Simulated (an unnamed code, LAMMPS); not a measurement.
# N in place of O at several sites of glassy 45P2O5-55ZnO (mol %) (85 atoms)

At which site of glassy 45P2O5-55ZnO (mol %) (85 atoms) does N in place of O cost least, and what about the site decides it?

Main program and level: unnamed code; Kohn-Sham DFT, PBE, PAW (set soft_2), plane waves.

### 1. The starting structure

The cell holds 85 atoms: 18 P, 11 Zn and 56 O. Cell: a = 10.560 Å, b = 10.560 Å, c = 10.560 Å, α = 90.0°, β = 90.0°, γ = 90.0°. 85 atoms (18 P, 11 Zn, 56 O) placed at random at 3.06 g/cm³, melted at 4000 K for 10 ps at fixed volume with the Morse and Coulomb pair potential with partial charges (Pedone, Malavasi, Menziani, Cormack and Segre, J. Phys. Chem. B 110, 11780 (2006)). Quenched from 4000 K to 300 K at 500 K/ps and fixed volume, held 10 ps at zero pressure, then minimised at fixed cell.

Limits known from the start: The quench rate of 500 K/ps far exceeds what a furnace or splat quench reaches, so expect more defects and frozen-in strain than in a real sample. The network of bonds at the start is that of the classical potential that made the cell, and needn't be the one that DFT or experiment would give. Sampling is at Γ alone, for a cell whose shortest periodic width is 11 Å.

### 2. Single point at the start

The forces at the start show how far the geometry lies from a minimum of this functional.

Contents of input.yaml:

```yaml
crystal:
  lattice:
    - [10.56003, 0.0, 0.0]
    - [0.0, 10.56003, 0.0]
    - [0.0, 0.0, 10.56003]
  atoms:
    - { symbol: P, position: [0.59262, 0.94055, 0.50962] }
    - { symbol: P, position: [0.36166, 0.31658, 0.44019] }
    - { symbol: P, position: [0.75358, 0.93453, 0.26071] }
    - { symbol: P, position: [0.3999, 0.15807, 0.19624] }
    - { symbol: P, position: [0.62264, 0.31655, 0.8619] }
    - { symbol: P, position: [0.09634, 0.97269, 0.48388] }
    - { symbol: P, position: [0.11453, 0.31986, 0.78938] }
    - { symbol: P, position: [0.7507, 0.31551, 0.37338] }
    - { symbol: P, position: [0.85647, 0.96924, 0.86697] }
    - { symbol: P, position: [0.0849, 0.49859, 0.27664] }
    - { symbol: P, position: [0.62273, 0.06454, 0.02889] }
    - { symbol: P, position: [0.29768, 0.67759, 0.68623] }
    - { symbol: P, position: [0.09493, 0.96308, 0.04128] }
    - { symbol: P, position: [0.34891, 0.91206, 0.34292] }
    - { symbol: P, position: [0.68109, 0.5856, 0.46862] }
    - { symbol: P, position: [0.3862, 0.23196, 0.71122] }
    - { symbol: P, position: [0.11325, 0.59957, 0.88365] }
    - { symbol: P, position: [0.59579, 0.58548, 0.9846] }
    - { symbol: Zn, position: [0.88486, 0.67464, 0.09066] }
    - { symbol: Zn, position: [0.37657, 0.62338, 0.38888] }
    - { symbol: Zn, position: [0.25148, 0.95728, 0.76914] }
    - { symbol: Zn, position: [0.13605, 0.25288, 0.07524] }
    - { symbol: Zn, position: [0.93751, 0.72871, 0.34678] }
    - { symbol: Zn, position: [0.97207, 0.17062, 0.26098] }
    - { symbol: Zn, position: [0.70491, 0.71594, 0.72456] }
    - { symbol: Zn, position: [0.03424, 0.29945, 0.49017] }
    - { symbol: Zn, position: [0.84798, 0.21891, 0.66287] }
    - { symbol: Zn, position: [0.31411, 0.65142, 0.13764] }
    - { symbol: Zn, position: [0.51599, 0.85053, 0.81769] }
    - { symbol: O, position: [0.09326, 0.37675, 0.19998] }
    - { symbol: O, position: [0.61318, 0.06612, 0.57011] }
    - { symbol: O, position: [0.077, 0.08154, 0.12341] }
    - { symbol: O, position: [0.80619, 0.84693, 0.81408] }
    - { symbol: O, position: [0.35507, 0.79766, 0.74289] }
    - { symbol: O, position: [0.11089, 0.85196, 0.12729] }
    - { symbol: O, position: [0.52142, 0.1345, 0.12357] }
    - { symbol: O, position: [0.87717, 0.06372, 0.76314] }
    - { symbol: O, position: [0.73317, 0.31382, 0.77429] }
    - { symbol: O, position: [0.41318, 0.44537, 0.42074] }
    - { symbol: O, position: [0.08208, 0.24214, 0.90312] }
    - { symbol: O, position: [0.3616, 0.55539, 0.71875] }
    - { symbol: O, position: [0.22521, 0.94431, 0.41143] }
    - { symbol: O, position: [0.03063, 0.29643, 0.67764] }
    - { symbol: O, position: [0.10539, 0.45968, 0.83461] }
    - { symbol: O, position: [0.97457, 0.95014, 0.95384] }
    - { symbol: O, position: [0.63692, 0.20652, 0.95713] }
    - { symbol: O, position: [0.49662, 0.2832, 0.79146] }
    - { symbol: O, position: [0.84489, 0.042, 0.27036] }
    - { symbol: O, position: [0.40675, 0.26531, 0.5709] }
    - { symbol: O, position: [0.60446, 0.44642, 0.9271] }
    - { symbol: O, position: [0.22058, 0.30866, 0.45872] }
    - { symbol: O, position: [0.79862, 0.66342, 0.44346] }
    - { symbol: O, position: [0.36394, 0.02245, 0.24562] }
    - { symbol: O, position: [0.13298, 0.97288, 0.62273] }
    - { symbol: O, position: [0.05415, 0.10232, 0.43635] }
    - { symbol: O, position: [0.83237, 0.2721, 0.48499] }
    - { symbol: O, position: [0.60486, 0.84383, 0.61472] }
    - { symbol: O, position: [0.20225, 0.97183, 0.94703] }
    - { symbol: O, position: [0.5886, 0.6829, 0.87735] }
    - { symbol: O, position: [0.31219, 0.22038, 0.1045] }
    - { symbol: O, position: [0.98827, 0.64568, 0.93024] }
    - { symbol: O, position: [0.16832, 0.66848, 0.76414] }
    - { symbol: O, position: [0.70518, 0.45252, 0.40724] }
    - { symbol: O, position: [0.3871, 0.2316, 0.32254] }
    - { symbol: O, position: [0.28506, 0.69278, 0.54518] }
    - { symbol: O, position: [0.3587, 0.78676, 0.27889] }
    - { symbol: O, position: [0.21651, 0.55908, 0.27711] }
    - { symbol: O, position: [0.03322, 0.46972, 0.40737] }
    - { symbol: O, position: [0.71867, 0.60609, 0.05373] }
    - { symbol: O, position: [0.4591, 0.93235, 0.44] }
    - { symbol: O, position: [0.99346, 0.59548, 0.22024] }
    - { symbol: O, position: [0.2114, 0.60657, 0.98632] }
    - { symbol: O, position: [0.66156, 0.97458, 0.15317] }
    - { symbol: O, position: [0.67128, 0.57241, 0.61141] }
    - { symbol: O, position: [0.68002, 0.92368, 0.38922] }
    - { symbol: O, position: [0.75836, 0.02416, 0.96198] }
    - { symbol: O, position: [0.25585, 0.29002, 0.75349] }
    - { symbol: O, position: [0.48112, 0.59517, 0.06884] }
    - { symbol: O, position: [0.53659, 0.98342, 0.94408] }
    - { symbol: O, position: [0.00754, 0.86842, 0.44587] }
    - { symbol: O, position: [0.82234, 0.81696, 0.21805] }
    - { symbol: O, position: [0.63649, 0.23553, 0.34836] }
    - { symbol: O, position: [0.8385, 0.311, 0.2601] }
    - { symbol: O, position: [0.56742, 0.65331, 0.41354] }
    - { symbol: O, position: [0.36853, 0.09234, 0.72566] }
kpoints:
  mp_grid: { grid: [1, 1, 1] }
hamiltonian:
  xc: pbe
scf:
  occupations: { method: fermi_dirac, width: 0.05 }
output:
  forces: true
```

Command:

```console
$ dft run input.yaml --threads 4 --pin off --max-ram 8192MiB --backend cpu --events-out ev --progress --plain --runs-dir out
```

Numbers of over 12 decimals in the logs are rounded to 6 here.

Log:

```text
[...]
Pseudopotentials: kind: paw
Pseudopotential: P, paw, valence charge 5, recommended cutoff 420 eV (normal), P.paw
Pseudopotential: Zn, paw, valence charge 12, recommended cutoff 420 eV (normal), Zn.paw
Pseudopotential: O, paw, valence charge 6, recommended cutoff 420 eV (normal), O.paw
[...]
Crystal: 85 atoms, lattice volume = 1177.594 Å³
Basis set: ecut = 420 eV, 22983 PW (Γ), exchange–correlation on 144×144×144 points (8 copies of the dense FFT grid, shifted against one another)
Bands: 364, of which v1, the nominal top of the filled ones, is band 279 counted from 1 (278 counted from 0)
Symmetry: 1 space group operations
Space group: P1 (ITA 1), of the structure as read, at distance tolerance 1.1e-4 Å
k-points: 1
[...]
Initial density: superposition of atomic densities (neutral atoms: chi_scale 0, normalization atom), corrected by the library's trained network
Initial wavefunctions: pseudopotential atomic-orbital guess
[...]
SCF iter   1: F=—  HF=-81901.728054 eV  |F-HF|=—  |Δ(HF+E_count)|=         —  Δρ=4.60e-3  dr2=3.93e-1  ethr=1.77e-3  ⟨swp⟩=6.0  Hψ=1787  notcnv=0  defer=73
preconditioner: auto → Resta (q_TF=auto, 2.409 Å⁻¹)  ε∞=3.8  [insulator: Δε(μ)=2.201 eV  Ē_g=15.393 eV  σ=0.050 eV  W_gap=1.00  n_scr=256 (ndim 8)  ℏωp=25.6 eV  f_vac=0.209  D(μ)=0.00/eV (n_scr^D=0)  ε∞_Penn≈3.8]
SCF iter   2: F=—  HF=-81901.644874 eV  |F-HF|=—  |Δ(HF+E_count)|=   8.32e-2  Δρ=2.34e-3  dr2=9.68e-2  ethr=7.05e-5  ⟨swp⟩=3.0  Hψ=652  notcnv=0  defer=78
SCF iter   3: F=—  HF=-81901.622761 eV  |F-HF|=—  |Δ(HF+E_count)|=   2.21e-2  Δρ=1.04e-3  dr2=3.03e-2  ethr=1.73e-5  ⟨swp⟩=3.0  Hψ=514  notcnv=0  defer=37
automatic band count: iteration 3 solves 323 bands in place of 364: the levels show a gap, and the empty bands left out lie too high to hold charge; the band table lists the bands solved (type scf.n_extra_bands for more)
SCF iter   4: F=—  HF=-81901.613370 eV  |F-HF|=—  |Δ(HF+E_count)|=   9.39e-3  Δρ=4.75e-4  dr2=3.32e-3  ethr=5.42e-6  ⟨swp⟩=3.0  Hψ=536  notcnv=0  defer=37
SCF iter   5: F=—  HF=-81901.612837 eV  |F-HF|=—  |Δ(HF+E_count)|=   5.33e-4  Δρ=2.66e-4  dr2=7.27e-4  ethr=5.96e-7  ⟨swp⟩=3.0  Hψ=736  notcnv=0  defer=37
[...]
SCF iter  10: F=—  HF=-81901.614238 eV  |F-HF|=—  |Δ(HF+E_count)|=   3.68e-8  Δρ=3.39e-6  dr2=1.43e-7  ethr=1.35e-10  ⟨swp⟩=3.0  Hψ=552  notcnv=0  defer=37
SCF iter  11: F=-81901.614238 eV  HF=-81901.614238 eV  |F-HF|=4.96e-9  |Δ(HF+E_count)|=   1.06e-8  Δρ=1.19e-6  dr2=2.14e-8  ethr=1.79e-11  ⟨swp⟩=5.0  Hψ=1113  notcnv=0
SCF 1 converged in 11 iterations: F = -81901.614238 eV  dr2 = 2.14e-8
[...]
SCF converged after 11 iterations
Free energy (F): -81901.614238 eV
Harris-Foulkes:  -81901.614238 eV  (|F-HF|=4.96e-9)
Internal energy: -81901.614238 eV  (E = F + TS)
E sigma→0 (E₀):  -81901.614238 eV
Entropy (-TS):   -0.000001 eV (-0.000 meV/atom)
Fermi energy:    5.047653 eV
--- Per-component energies (eV) ---
[...]
Σ components = -81901.614238   (vs F -81901.614238, Δ=0.00e0)
--- Forces (eV/Å), atoms counted from 1 ---
  atom   1  P      1.36032514     2.68140645     2.27262942
  atom   2  P     -3.69733594     3.23643876    -0.06706851
  atom   3  P      2.27003586     2.67324347    -0.26538302
  atom   4  P     -1.07162193     0.63647005    -0.54118939
[...]
atom  85  O      0.91878616     0.36879640     0.19221487
  max |Σ_I F_I| component: 3.52e-5 eV/Å
```

It took 9.8 s on 4 threads of AMD EPYC 7R13 (Zen 3), shared host; peak memory 1.6 GiB.

The r.m.s. force at the start is 1.2 eV/Å.

### 3. Relaxation

The atoms are relaxed in the fixed cell, aiming at the force tolerance of the input.

Contents of input.yaml:

```yaml
crystal:
  lattice:
    - [10.56003, 0.0, 0.0]
    - [0.0, 10.56003, 0.0]
    - [0.0, 0.0, 10.56003]
  atoms:
    [... the 85 atom lines of step 2 ...]
kpoints:
  mp_grid: { grid: [1, 1, 1] }
hamiltonian:
  xc: pbe
scf:
  occupations: { method: fermi_dirac, width: 0.05 }
output:
  forces: true
relax:
  f_tol: 0.05
  max_steps: 120
```

Log:

```text
[...]
Crystal: 85 atoms, lattice volume = 1177.594 Å³
Basis set: ecut = 420 eV, 22983 PW (Γ), exchange–correlation on 144×144×144 points (8 copies of the dense FFT grid, shifted against one another)
Bands: 364, of which v1, the nominal top of the filled ones, is band 279 counted from 1 (278 counted from 0)
Symmetry: 1 space group operations
[...]
k-points: 1
[...]
SCF iter   1: F=—  HF=-81901.728055 eV  |F-HF|=—  |Δ(HF+E_count)|=         —  Δρ=4.60e-3  dr2=3.93e-1  ethr=1.77e-3  ⟨swp⟩=6.0  Hψ=1787  notcnv=0  defer=73
[...]
SCF iter   6: F=—  HF=-81901.614212 eV  |F-HF|=—  |Δ(HF+E_count)|=   1.10e-4  Δρ=9.59e-5  dr2=9.67e-5  ethr=1.30e-7  ⟨swp⟩=2.0  Hψ=550  notcnv=0  defer=78
SCF iter   7: F=-81901.614230 eV  HF=-81901.614231 eV  |F-HF|=1.11e-6  |Δ(HF+E_count)|=   1.84e-5  Δρ=4.36e-5  dr2=2.05e-5  ethr=1.12e-8  ⟨swp⟩=5.0  Hψ=1262  notcnv=0
SCF 1 converged in 7 iterations: F = -81901.614230 eV  dr2 = 2.05e-5
[...]
relax step   1: F+E_penalty+E_count = -81901.61422969 eV  Δ(F+E_penalty+E_count) = +0.000e0 eV  max|allowed force component| = 4.592e0 eV/Å  Δτ_max = 0.0000 Å  (7 SCF iters, dr2 threshold 6.25e-5 eV, accepted)
[...]
relax step   2: F+E_penalty+E_count = -81904.16432591 eV  Δ(F+E_penalty+E_count) = -2.550e0 eV  max|allowed force component| = 3.395e0 eV/Å  Δτ_max = 0.0996 Å  (7 SCF iters, dr2 threshold 1.00e-4 eV, accepted)
[...]
relax step   3: F+E_penalty+E_count = -81907.00399418 eV  Δ(F+E_penalty+E_count) = -2.840e0 eV  max|allowed force component| = 9.137e-1 eV/Å  Δτ_max = 0.1999 Å  (8 SCF iters, dr2 threshold 1.00e-4 eV, accepted)
relax step   4: F+E_penalty+E_count = -81907.65623434 eV  Δ(F+E_penalty+E_count) = -6.522e-1 eV  max|allowed force component| = 8.459e-1 eV/Å  Δτ_max = 0.1406 Å  (7 SCF iters, dr2 threshold 6.05e-5 eV, accepted)
relax step   5: F+E_penalty+E_count = -81908.09387318 eV  Δ(F+E_penalty+E_count) = -4.376e-1 eV  max|allowed force component| = 7.075e-1 eV/Å  Δτ_max = 0.1143 Å  (7 SCF iters, dr2 threshold 5.18e-5 eV, accepted)
relax step   6: F+E_penalty+E_count = -81908.77767595 eV  Δ(F+E_penalty+E_count) = -6.838e-1 eV  max|allowed force component| = 6.452e-1 eV/Å  Δτ_max = 0.2000 Å  (8 SCF iters, dr2 threshold 1.00e-4 eV, accepted)
relax step   7: F+E_penalty+E_count = -81909.10676773 eV  Δ(F+E_penalty+E_count) = -3.291e-1 eV  max|allowed force component| = 3.956e-1 eV/Å  Δτ_max = 0.1949 Å  (7 SCF iters, dr2 threshold 1.00e-4 eV, accepted)
relax step   8: F+E_penalty+E_count = -81909.34837421 eV  Δ(F+E_penalty+E_count) = -2.416e-1 eV  max|allowed force component| = 4.662e-1 eV/Å  Δτ_max = 0.2000 Å  (7 SCF iters, dr2 threshold 5.88e-5 eV, accepted)
relax step   9: F+E_penalty+E_count = -81909.51207567 eV  Δ(F+E_penalty+E_count) = -1.637e-1 eV  max|allowed force component| = 5.500e-1 eV/Å  Δτ_max = 0.1996 Å  (7 SCF iters, dr2 threshold 8.17e-5 eV, accepted)
relax step  10: F+E_penalty+E_count = -81909.72381547 eV  Δ(F+E_penalty+E_count) = -2.117e-1 eV  max|allowed force component| = 4.284e-1 eV/Å  Δτ_max = 0.2000 Å  (7 SCF iters, dr2 threshold 1.00e-4 eV, accepted)
relax step  11: F+E_penalty+E_count = -81909.87079393 eV  Δ(F+E_penalty+E_count) = -1.470e-1 eV  max|allowed force component| = 2.085e-1 eV/Å  Δτ_max = 0.2000 Å  (7 SCF iters, dr2 threshold 1.00e-4 eV, accepted)
relax step  12: F+E_penalty+E_count = -81909.97406608 eV  Δ(F+E_penalty+E_count) = -1.033e-1 eV  max|allowed force component| = 2.054e-1 eV/Å  Δτ_max = 0.2000 Å  (8 SCF iters, dr2 threshold 1.03e-5 eV, accepted)
relax step  13: F+E_penalty+E_count = -81910.02793852 eV  Δ(F+E_penalty+E_count) = -5.387e-2 eV  max|allowed force component| = 6.499e-1 eV/Å  Δτ_max = 0.1935 Å  (8 SCF iters, dr2 threshold 9.99e-6 eV, accepted)
relax step  14: F+E_penalty+E_count = -81910.11602060 eV  Δ(F+E_penalty+E_count) = -8.808e-2 eV  max|allowed force component| = 3.874e-1 eV/Å  Δτ_max = 0.2000 Å  (7 SCF iters, dr2 threshold 1.00e-4 eV, accepted)
relax step  15: F+E_penalty+E_count = -81910.16374398 eV  Δ(F+E_penalty+E_count) = -4.772e-2 eV  max|allowed force component| = 6.510e-1 eV/Å  Δτ_max = 0.1972 Å  (7 SCF iters, dr2 threshold 5.33e-5 eV, accepted)
relax step  16: F+E_penalty+E_count = -81910.30403412 eV  Δ(F+E_penalty+E_count) = -1.403e-1 eV  max|allowed force component| = 6.553e-1 eV/Å  Δτ_max = 0.2000 Å  (7 SCF iters, dr2 threshold 1.00e-4 eV, accepted)
relax step  17: F+E_penalty+E_count = -81910.36501772 eV  Δ(F+E_penalty+E_count) = -6.098e-2 eV  max|allowed force component| = 7.381e-1 eV/Å  Δτ_max = 0.1612 Å  (7 SCF iters, dr2 threshold 1.00e-4 eV, accepted)
relax step  18: F+E_penalty+E_count = -81910.55744760 eV  Δ(F+E_penalty+E_count) = -1.924e-1 eV  max|allowed force component| = 5.925e-1 eV/Å  Δτ_max = 0.2000 Å  (7 SCF iters, dr2 threshold 1.00e-4 eV, accepted)
relax step  19: F+E_penalty+E_count = -81910.52309407 eV  Δ(F+E_penalty+E_count) = +3.435e-2 eV  max|allowed force component| = 1.271e0 eV/Å  Δτ_max = 0.1937 Å  (7 SCF iters, dr2 threshold 1.00e-4 eV, rejected (line search))
relax step  20: F+E_penalty+E_count = -81910.63281731 eV  Δ(F+E_penalty+E_count) = -7.537e-2 eV  max|allowed force component| = 1.607e-1 eV/Å  Δτ_max = 0.0969 Å  (11 SCF iters, accepted)
relax step  21: F+E_penalty+E_count = -81910.66419330 eV  Δ(F+E_penalty+E_count) = -3.138e-2 eV  max|allowed force component| = 1.378e-1 eV/Å  Δτ_max = 0.1000 Å  (10 SCF iters, accepted)
relax step  22: F+E_penalty+E_count = -81910.67528398 eV  Δ(F+E_penalty+E_count) = -1.109e-2 eV  max|allowed force component| = 1.194e-1 eV/Å  Δτ_max = 0.0580 Å  (9 SCF iters, accepted)
relax step  23: F+E_penalty+E_count = -81910.62384167 eV  Δ(F+E_penalty+E_count) = +5.144e-2 eV  max|allowed force component| = 3.697e-1 eV/Å  Δτ_max = 0.2000 Å  (8 SCF iters, dr2 threshold 1.05e-5 eV, rejected (line search))
relax step  24: F+E_penalty+E_count = -81910.69376839 eV  Δ(F+E_penalty+E_count) = -1.848e-2 eV  max|allowed force component| = 7.157e-2 eV/Å  Δτ_max = 0.0975 Å  (10 SCF iters, accepted)
relax step  25: F+E_penalty+E_count = -81910.69637131 eV  Δ(F+E_penalty+E_count) = -2.603e-3 eV  max|allowed force component| = 5.976e-2 eV/Å  Δτ_max = 0.0129 Å  (8 SCF iters, accepted)
relax step  26: F+E_penalty+E_count = -81910.67885529 eV  Δ(F+E_penalty+E_count) = +1.752e-2 eV  max|allowed force component| = 2.014e-1 eV/Å  Δτ_max = 0.1494 Å  (10 SCF iters, rejected (line search))
[...]
relax step  27: F+E_penalty+E_count = -81910.70047642 eV  Δ(F+E_penalty+E_count) = -4.105e-3 eV  max|allowed force component| = 3.204e-2 eV/Å  Δτ_max = 0.0527 Å  (9 SCF iters, accepted)
SCF converged after 9 iterations
Free energy (F): -81910.700476 eV
[...]
Internal energy: -81910.700476 eV  (E = F + TS)
E sigma→0 (E₀):  -81910.700476 eV
Fermi energy:    4.954170 eV
[...]
Σ components = -81910.700476   (vs F -81910.700476, Δ=0.00e0)
--- Forces (eV/Å), atoms counted from 1 ---
  atom   1  P      0.00191790    -0.02416512    -0.00659333
  atom   2  P     -0.02904938    -0.00242858    -0.02075674
  atom   3  P     -0.00592573     0.00569184    -0.02229002
  atom   4  P     -0.01785970    -0.02284306    -0.00218992
[...]
atom  85  O      0.00524460    -0.00908760    -0.00012055
  max |Σ_I F_I| component: 1.29e-4 eV/Å
--- Relaxed structure (27 steps of the walk, 24 accepted, 0 SCFs on fresh bases) ---
  F+E_penalty+E_count = -81910.70047642 eV   max|allowed force component| = 3.204e-2 eV/Å
  atoms:
    - { symbol: P, position: [0.617160, 0.925552, 0.519786] }
    - { symbol: P, position: [0.370783, 0.315264, 0.418831] }
    - { symbol: P, position: [0.737301, 0.893808, 0.261207] }
    - { symbol: P, position: [0.413794, 0.135582, 0.206626] }
[...]
- { symbol: O, position: [0.332921, 0.155085, 0.727237] }
```

It took 3.4 min on 4 threads; peak memory 1.6 GiB.

The relaxation converged after 27 steps, 9.09 eV below its start, with a largest force component of 0.032 eV/Å.

(Part 1 of 4 ends here.)

[Logs are printed without paths, hosts, clocks, repeated set-up lines and the standing remarks that a program may print on its own settings, such as how far it seeks lower states.]

[Hosts, paths, dates, database ids (printed as entryN), source tags and the programs' standing remarks are cut or masked in the printed files.]
